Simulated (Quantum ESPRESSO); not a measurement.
# Phonon transport in BP (F-43m) with pw.x and phono3py, part 3 of 5

Wanted: κ(T) of BP with its sensitivity to mesh, solver and scattering.

Quantum ESPRESSO 7.5; DFT PBE, scalar-relativistic, plane waves, GBRV ultrasoft pseudopotentials.

So far. Step 2 (Probe on a coarse mesh): The start is under 1.1 GPa at this level and looks like an insulator or semiconductor on this mesh. Step 3 (Relaxation): After the last step pw.x solved the final cell once more on a basis chosen for it, which moves the energy without moving the atoms. The relaxed cell has a = 4.547 Å (conventional setting).

### Step 4. Ground state at this cell

A tight ground state at this cell gives the energy of this member; its pressure is the stress at this cutoff, which can carry an offset from the finite basis.

The input, scf.in:

```
&control
   calculation = 'scf'
   prefix = 'x'
   outdir = './tmp'
   pseudo_dir = './pseudo'
   tprnfor = .true.
   tstress = .true.
/
&system
   ibrav = 0
   nat = 2
   ntyp = 2
   ecutwfc = 40.0
   ecutrho = 240.0
   occupations = 'fixed'
   nbnd = 6
/
&electrons
   conv_thr = 1.0d-12
   mixing_beta = 0.7
   electron_maxstep = 100
/
ATOMIC_SPECIES
 B      10.8100  B.upf
 P      30.9738  P.upf
CELL_PARAMETERS angstrom
     0.000000000    2.273000000    2.273000000
     2.273000000    0.000000000    2.273000000
     2.273000000    2.273000000    0.000000000
ATOMIC_POSITIONS crystal
 B      0.000000000   0.000000000   0.000000000
 P      0.250000000   0.250000000   0.250000000
K_POINTS automatic
 12 12 12 0 0 0
```

The run is started by

```console
$ OMP_NUM_THREADS=1 mpirun -n 8 pw.x -nk 8 -in scf.in > scf.out
```

What it wrote:

```text
[banner, memory and clock lines left out]
Program PWSCF v.7.5

     Message from routine setup:
     using ibrav=0 with symmetry is DISCOURAGED, use correct ibrav instead

     G-vector sticks info

     bravais-lattice index     =            0
     lattice parameter (alat)  =       6.0745  a.u.
     unit-cell volume          =     158.4984 (a.u.)^3
     number of atoms/cell      =            2
     number of atomic types    =            2
     number of electrons       =         8.00
     number of Kohn-Sham states=            6
     kinetic-energy cutoff     =      40.0000  Ry
     charge density cutoff     =     240.0000  Ry
     scf convergence threshold =      1.0E-12
     mixing beta               =       0.7000
     number of iterations used =            8  plain     mixing
     Exchange-correlation=  SLA  PW   PBX  PBC
                           (   1   4   3   4   0   0   0)

     celldm(1)=   6.074539  celldm(2)=   0.000000  celldm(3)=   0.000000
     celldm(4)=   0.000000  celldm(5)=   0.000000  celldm(6)=   0.000000

     crystal axes: (cart. coord. in units of alat)
               a(1) = (   0.000000   0.707107   0.707107 )
               a(2) = (   0.707107   0.000000   0.707107 )
               a(3) = (   0.707107   0.707107   0.000000 )

     reciprocal axes: (cart. coord. in units 2 pi/alat)
               b(1) = ( -0.707107  0.707107  0.707107 )
               b(2) = (  0.707107 -0.707107  0.707107 )
               b(3) = (  0.707107  0.707107 -0.707107 )

     PseudoPot. # 1 for B  read from file:
     ./pseudo/B.upf
     Pseudo is Ultrasoft + core correction, Zval =  3.0
     Using radial grid of  781 points,  4 beta functions with:
                l(1) =   0
                l(2) =   0
                l(3) =   1
                l(4) =   1
     Q(r) pseudized with  8 coefficients,  rinner =    1.100   1.100   1.100

     PseudoPot. # 2 for P  read from file:
     ./pseudo/P.upf
     Pseudo is Ultrasoft + core correction, Zval =  5.0
     Using radial grid of  903 points,  6 beta functions with:
                l(1) =   0
                l(2) =   0
                l(3) =   1
                l(4) =   1
                l(5) =   2
                l(6) =   2
     Q(r) pseudized with  8 coefficients,  rinner =    1.300   1.300   1.300
                                                       1.300   1.300

     atomic species   valence    mass     pseudopotential
     B                 3.00    10.81000     B ( 1.00)
     P                 5.00    30.97380     P ( 1.00)

     24 Sym. Ops. (no inversion) found

   Cartesian axes

     site n.     atom                  positions (alat units)
         1        B      tau(   1) = (   0.0000000   0.0000000   0.0000000  )
         2        P      tau(   2) = (   0.3535534   0.3535534   0.3535534  )

     number of k points=    72
                       cart. coord. in units 2pi/alat
        k(    1) = (   0.0000000   0.0000000   0.0000000), wk =   0.0011574
        k(    2) = (   0.0589256   0.0589256  -0.0589256), wk =   0.0092593
        k(    3) = (   0.1178511   0.1178511  -0.1178511), wk =   0.0092593
        k(    4) = (   0.1767767   0.1767767  -0.1767767), wk =   0.0092593
        k(    5) = (   0.2357023   0.2357023  -0.2357023), wk =   0.0092593
        k(    6) = (   0.2946278   0.2946278  -0.2946278), wk =   0.0092593
        k(    7) = (  -0.3535534  -0.3535534   0.3535534), wk =   0.0046296
        k(    8) = (   0.1178511   0.0000000  -0.0000000), wk =   0.0069444
        k(    9) = (   0.1767767   0.0589256  -0.0589256), wk =   0.0277778
        k(   10) = (   0.2357023   0.1178511  -0.1178511), wk =   0.0277778
        k(   11) = (   0.2946278   0.1767767  -0.1767767), wk =   0.0277778
        k(   12) = (   0.3535534   0.2357023  -0.2357023), wk =   0.0277778
        k(   13) = (  -0.2946278  -0.4124790   0.4124790), wk =   0.0277778
        k(   14) = (  -0.2357023  -0.3535534   0.3535534), wk =   0.0277778
        k(   15) = (  -0.1767767  -0.2946278   0.2946278), wk =   0.0277778
        k(   16) = (  -0.1178511  -0.2357023   0.2357023), wk =   0.0277778
[...]
k(   65) = (  -0.2357023  -0.4714045   0.7071068), wk =   0.0277778
        k(   66) = (  -0.1767767  -0.4124790   0.6481812), wk =   0.0555556
        k(   67) = (  -0.1178511  -0.3535534   0.5892557), wk =   0.0277778
        k(   68) = (  -0.1178511  -0.4714045   0.7071068), wk =   0.0277778
        k(   69) = (  -0.0589256  -0.4124790   0.6481812), wk =   0.0555556
        k(   70) = (   0.0000000  -0.3535534   0.5892557), wk =   0.0277778
        k(   71) = (  -0.7071068   0.2357023   0.0000000), wk =   0.0138889
        k(   72) = (  -0.7071068   0.3535534   0.0000000), wk =   0.0069444

     Dense  grid:     9841 G-vectors     FFT dimensions: (  30,  30,  30)

     Smooth grid:     5521 G-vectors     FFT dimensions: (  25,  25,  25)

     Initial potential from superposition of free atoms

     starting charge       7.9996, renormalised to       8.0000
     Starting wfcs are    8 randomized atomic wfcs

     per-process dynamical memory:    13.9 Mb

     Self-consistent Calculation

     iteration #  1     ecut=    40.00 Ry     beta= 0.70
     Davidson diagonalization with overlap
     ethr =  1.00E-02,  avg # of iterations =  3.1

     total energy              =     -21.93973621 Ry
     estimated scf accuracy    <       0.14972364 Ry

     iteration #  2     ecut=    40.00 Ry     beta= 0.70
     Davidson diagonalization with overlap
     ethr =  1.87E-03,  avg # of iterations =  2.1

     total energy              =     -21.96937350 Ry
     estimated scf accuracy    <       0.02317239 Ry

     iteration #  3     ecut=    40.00 Ry     beta= 0.70
     Davidson diagonalization with overlap
     ethr =  2.90E-04,  avg # of iterations =  2.0

     total energy              =     -21.97322078 Ry
     estimated scf accuracy    <       0.00042344 Ry

     iteration #  4     ecut=    40.00 Ry     beta= 0.70
     Davidson diagonalization with overlap
     ethr =  5.29E-06,  avg # of iterations =  6.2

     total energy              =     -21.97343369 Ry
     estimated scf accuracy    <       0.00013035 Ry

     iteration #  5     ecut=    40.00 Ry     beta= 0.70
     Davidson diagonalization with overlap
     ethr =  1.63E-06,  avg # of iterations =  4.3

     total energy              =     -21.97349136 Ry
     estimated scf accuracy    <       0.00000527 Ry

     iteration #  6     ecut=    40.00 Ry     beta= 0.70
     Davidson diagonalization with overlap
     ethr =  6.59E-08,  avg # of iterations =  4.2

     total energy              =     -21.97349799 Ry
[...]
ethr =  9.97E-11,  avg # of iterations =  3.0

     total energy              =     -21.97349812 Ry
     estimated scf accuracy    <          7.5E-12 Ry

     iteration #  9     ecut=    40.00 Ry     beta= 0.70
     Davidson diagonalization with overlap
     ethr =  1.00E-13,  avg # of iterations = 10.3

     total energy              =     -21.97349812 Ry
     estimated scf accuracy    <          2.3E-11 Ry

     iteration # 10     ecut=    40.00 Ry     beta= 0.70
     Davidson diagonalization with overlap
     ethr =  1.00E-13,  avg # of iterations =  2.5

     total energy              =     -21.97349812 Ry
     estimated scf accuracy    <          3.3E-12 Ry

     iteration # 11     ecut=    40.00 Ry     beta= 0.70
     Davidson diagonalization with overlap
     ethr =  1.00E-13,  avg # of iterations =  1.0

     End of self-consistent calculation

          k = 0.0000 0.0000 0.0000 (   645 PWs)   bands (ev):

    -6.2618   9.1427   9.1427   9.1427  12.5446  12.5446

          k = 0.0589 0.0589-0.0589 (   673 PWs)   bands (ev):

    -6.1372   8.1875   8.9306   8.9306  12.8377  12.8390

          k = 0.1179 0.1179-0.1179 (   673 PWs)   bands (ev):

    -5.7664   6.3203   8.4822   8.4822  13.1492  13.4427

          k = 0.1768 0.1768-0.1768 (   670 PWs)   bands (ev):

    -5.1618   4.3194   8.0322   8.0322  13.1247  13.8986

          k = 0.2357 0.2357-0.2357 (   664 PWs)   bands (ev):

    -4.3570   2.4428   7.6823   7.6823  13.0182  13.9963

          k = 0.2946 0.2946-0.2946 (   673 PWs)   bands (ev):

    -3.4666   0.8870   7.4663   7.4663  12.9313  13.9092

          k =-0.3536-0.3536 0.3536 (   700 PWs)   bands (ev):

    -2.9595   0.1550   7.3937   7.3937  12.8995  13.8554

          k = 0.1179 0.0000-0.0000 (   681 PWs)   bands (ev):

    -6.0956   8.5175   8.5175   8.5798  12.2321  13.3528

          k = 0.1768 0.0589-0.0589 (   674 PWs)   bands (ev):

    -5.8066   6.9559   7.9929   8.4321  12.3282  13.8971

          k = 0.2357 0.1179-0.1179 (   668 PWs)   bands (ev):

    -5.2789   5.0180   7.5412   7.9996  12.7646  14.0810

          k = 0.2946 0.1768-0.1768 (   670 PWs)   bands (ev):

    -4.5363   3.1102   7.2369   7.5149  12.9913  14.1116

          k = 0.3536 0.2357-0.2357 (   673 PWs)   bands (ev):

    -3.6527   1.4340   7.0996   7.1043  13.0194  14.0645

          k =-0.2946-0.4125 0.4125 (   676 PWs)   bands (ev):

    -2.9266   0.3399   6.8046   7.1449  13.0537  14.0453

          k =-0.2357-0.3536 0.3536 (   676 PWs)   bands (ev):

    -3.1098   0.5980   6.6581   7.3475  13.1648  14.1550

          k =-0.1768-0.2946 0.2946 (   673 PWs)   bands (ev):

    -3.9543   1.9568   6.6790   7.6904  13.3223  14.0535

          k =-0.1179-0.2357 0.2357 (   664 PWs)   bands (ev):

    -4.8058   3.7334   6.8786   8.1374  13.4634  13.8374

          k =-0.0589-0.1768 0.1768 (   671 PWs)   bands (ev):

[...]
k =-0.0000-0.1179 0.1179 (   676 PWs)   bands (ev):

[...]
k = 0.2357 0.0000-0.0000 (   673 PWs)   bands (ev):

[...]
k = 0.2946 0.0589-0.0589 (   674 PWs)   bands (ev):

[...]
k = 0.3536 0.1179-0.1179 (   675 PWs)   bands (ev):

[...]
k = 0.4125 0.1768-0.1768 (   676 PWs)   bands (ev):

[...]
k =-0.2357-0.4714 0.4714 (   678 PWs)   bands (ev):

[...]
k =-0.1768-0.4125 0.4125 (   679 PWs)   bands (ev):

[...]
k =-0.1179-0.3536 0.3536 (   677 PWs)   bands (ev):

[...]
k =-0.0589-0.2946 0.2946 (   672 PWs)   bands (ev):

[...]
k = 0.0000-0.2357 0.2357 (   662 PWs)   bands (ev):

[...]
k = 0.3536 0.0000 0.0000 (   681 PWs)   bands (ev):

[...]
k = 0.4125 0.0589-0.0589 (   678 PWs)   bands (ev):

[...]
k = 0.4714 0.1179-0.1179 (   675 PWs)   bands (ev):

[...]
k =-0.1768-0.5303 0.5303 (   684 PWs)   bands (ev):

[...]
k =-0.1179-0.4714 0.4714 (   685 PWs)   bands (ev):

[...]
k =-0.0589-0.4125 0.4125 (   682 PWs)   bands (ev):

[...]
k = 0.0000-0.3536 0.3536 (   676 PWs)   bands (ev):

[...]
k = 0.4714 0.0000-0.0000 (   680 PWs)   bands (ev):

[...]
k = 0.5303 0.0589-0.0589 (   681 PWs)   bands (ev):

[...]
k =-0.1179-0.5893 0.5893 (   686 PWs)   bands (ev):

[...]
k =-0.0589-0.5303 0.5303 (   683 PWs)   bands (ev):

[...]
k = 0.5893 0.0000-0.0000 (   676 PWs)   bands (ev):

[...]
k = 0.0000-0.5893 0.5893 (   684 PWs)   bands (ev):

[...]
k =-0.7071 0.0000 0.0000 (   692 PWs)   bands (ev):

[...]
k = 0.2357 0.1179 0.0000 (   675 PWs)   bands (ev):

[...]
k = 0.2946 0.1768-0.0589 (   672 PWs)   bands (ev):

[...]
k = 0.3536 0.2357-0.1179 (   674 PWs)   bands (ev):

[...]
k = 0.3536 0.1179 0.0000 (   674 PWs)   bands (ev):

[...]
k = 0.4125 0.1768-0.0589 (   678 PWs)   bands (ev):

[...]
k = 0.0000-0.2357 0.3536 (   667 PWs)   bands (ev):

[...]
k = 0.4714 0.1179-0.0000 (   673 PWs)   bands (ev):

[...]
k =-0.1179-0.5893 0.7071 (   677 PWs)   bands (ev):

[...]
k =-0.0589-0.5303 0.6482 (   682 PWs)   bands (ev):

[...]
k =-0.0000-0.4714 0.5893 (   684 PWs)   bands (ev):

[...]
k =-0.7071 0.1179-0.0000 (   674 PWs)   bands (ev):

[...]
k =-0.2357-0.4714 0.7071 (   670 PWs)   bands (ev):

[...]
k =-0.1768-0.4125 0.6482 (   677 PWs)   bands (ev):

[...]
k =-0.1179-0.3536 0.5893 (   682 PWs)   bands (ev):

[...]
k =-0.1179-0.4714 0.7071 (   676 PWs)   bands (ev):

    -1.9718   1.6140   3.8280   4.6293  12.9940  13.9082

          k =-0.0589-0.4125 0.6482 (   683 PWs)   bands (ev):

    -1.4198   1.1785   3.3188   4.4236  13.5001  15.3285

          k = 0.0000-0.3536 0.5893 (   686 PWs)   bands (ev):

    -1.6158   1.3473   3.1375   4.7591  13.8129  15.6462

          k =-0.7071 0.2357 0.0000 (   682 PWs)   bands (ev):

    -1.2436   0.9545   3.8760   3.9998  12.9814  13.5861

          k =-0.7071 0.3536 0.0000 (   684 PWs)   bands (ev):

    -1.1702   1.1188   3.5050   3.7091  14.4769  16.3536

     highest occupied, lowest unoccupied level (ev):     9.1427   10.3988

!    total energy              =     -21.97349812 Ry
     estimated scf accuracy    <          9.6E-15 Ry

     The total energy is the sum of the following terms:
     one-electron contribution =       6.68688310 Ry
     hartree contribution      =       1.27232656 Ry
     xc contribution           =      -8.98639430 Ry
     ewald contribution        =     -20.94631348 Ry

     convergence has been achieved in  11 iterations

     Forces acting on atoms (cartesian axes, Ry/au):

     atom    1 type  1   force =    -0.00000000    0.00000000    0.00000000
     atom    2 type  2   force =    -0.00000000   -0.00000000    0.00000000

     Total force =     0.000000     Total SCF correction =     0.000000

     Computing stress (Cartesian axis) and pressure

          total   stress  (Ry/bohr**3)                   (kbar)     P=        0.53
   0.00000360  -0.00000000  -0.00000000            0.53       -0.00       -0.00
  -0.00000000   0.00000360   0.00000000           -0.00        0.53        0.00
  -0.00000000   0.00000000   0.00000360           -0.00        0.00        0.53

     XML data file, charge density, pseudopotentials, collected wavefunctions
```

Elapsed: 1.8 s, on 8 MPI ranks of Arm Neoverse V2, shared host; 14 s of CPU time.

Numbers from this step:

- volume per atom: 11.74 Å³
- pressure: 0.05300 GPa
- gap on the k-mesh: 1.256 eV

On a basis chosen for the relaxed cell the pressure is 0.053 GPa, small enough for phonons.

(Part 3 of 5 ends here.)

[Logs are printed without paths, hosts, clocks, repeated set-up lines and the standing remarks that a program may print on its own settings, such as how far it seeks lower states.]

[Hosts, paths, dates, database ids (printed as entryN), source tags and the programs' standing remarks are cut or masked in the printed files.]

[A step with changed settings may run another functional than the one named; its input shows which.]

[Of the runs on displaced cells, only some may be shown.]
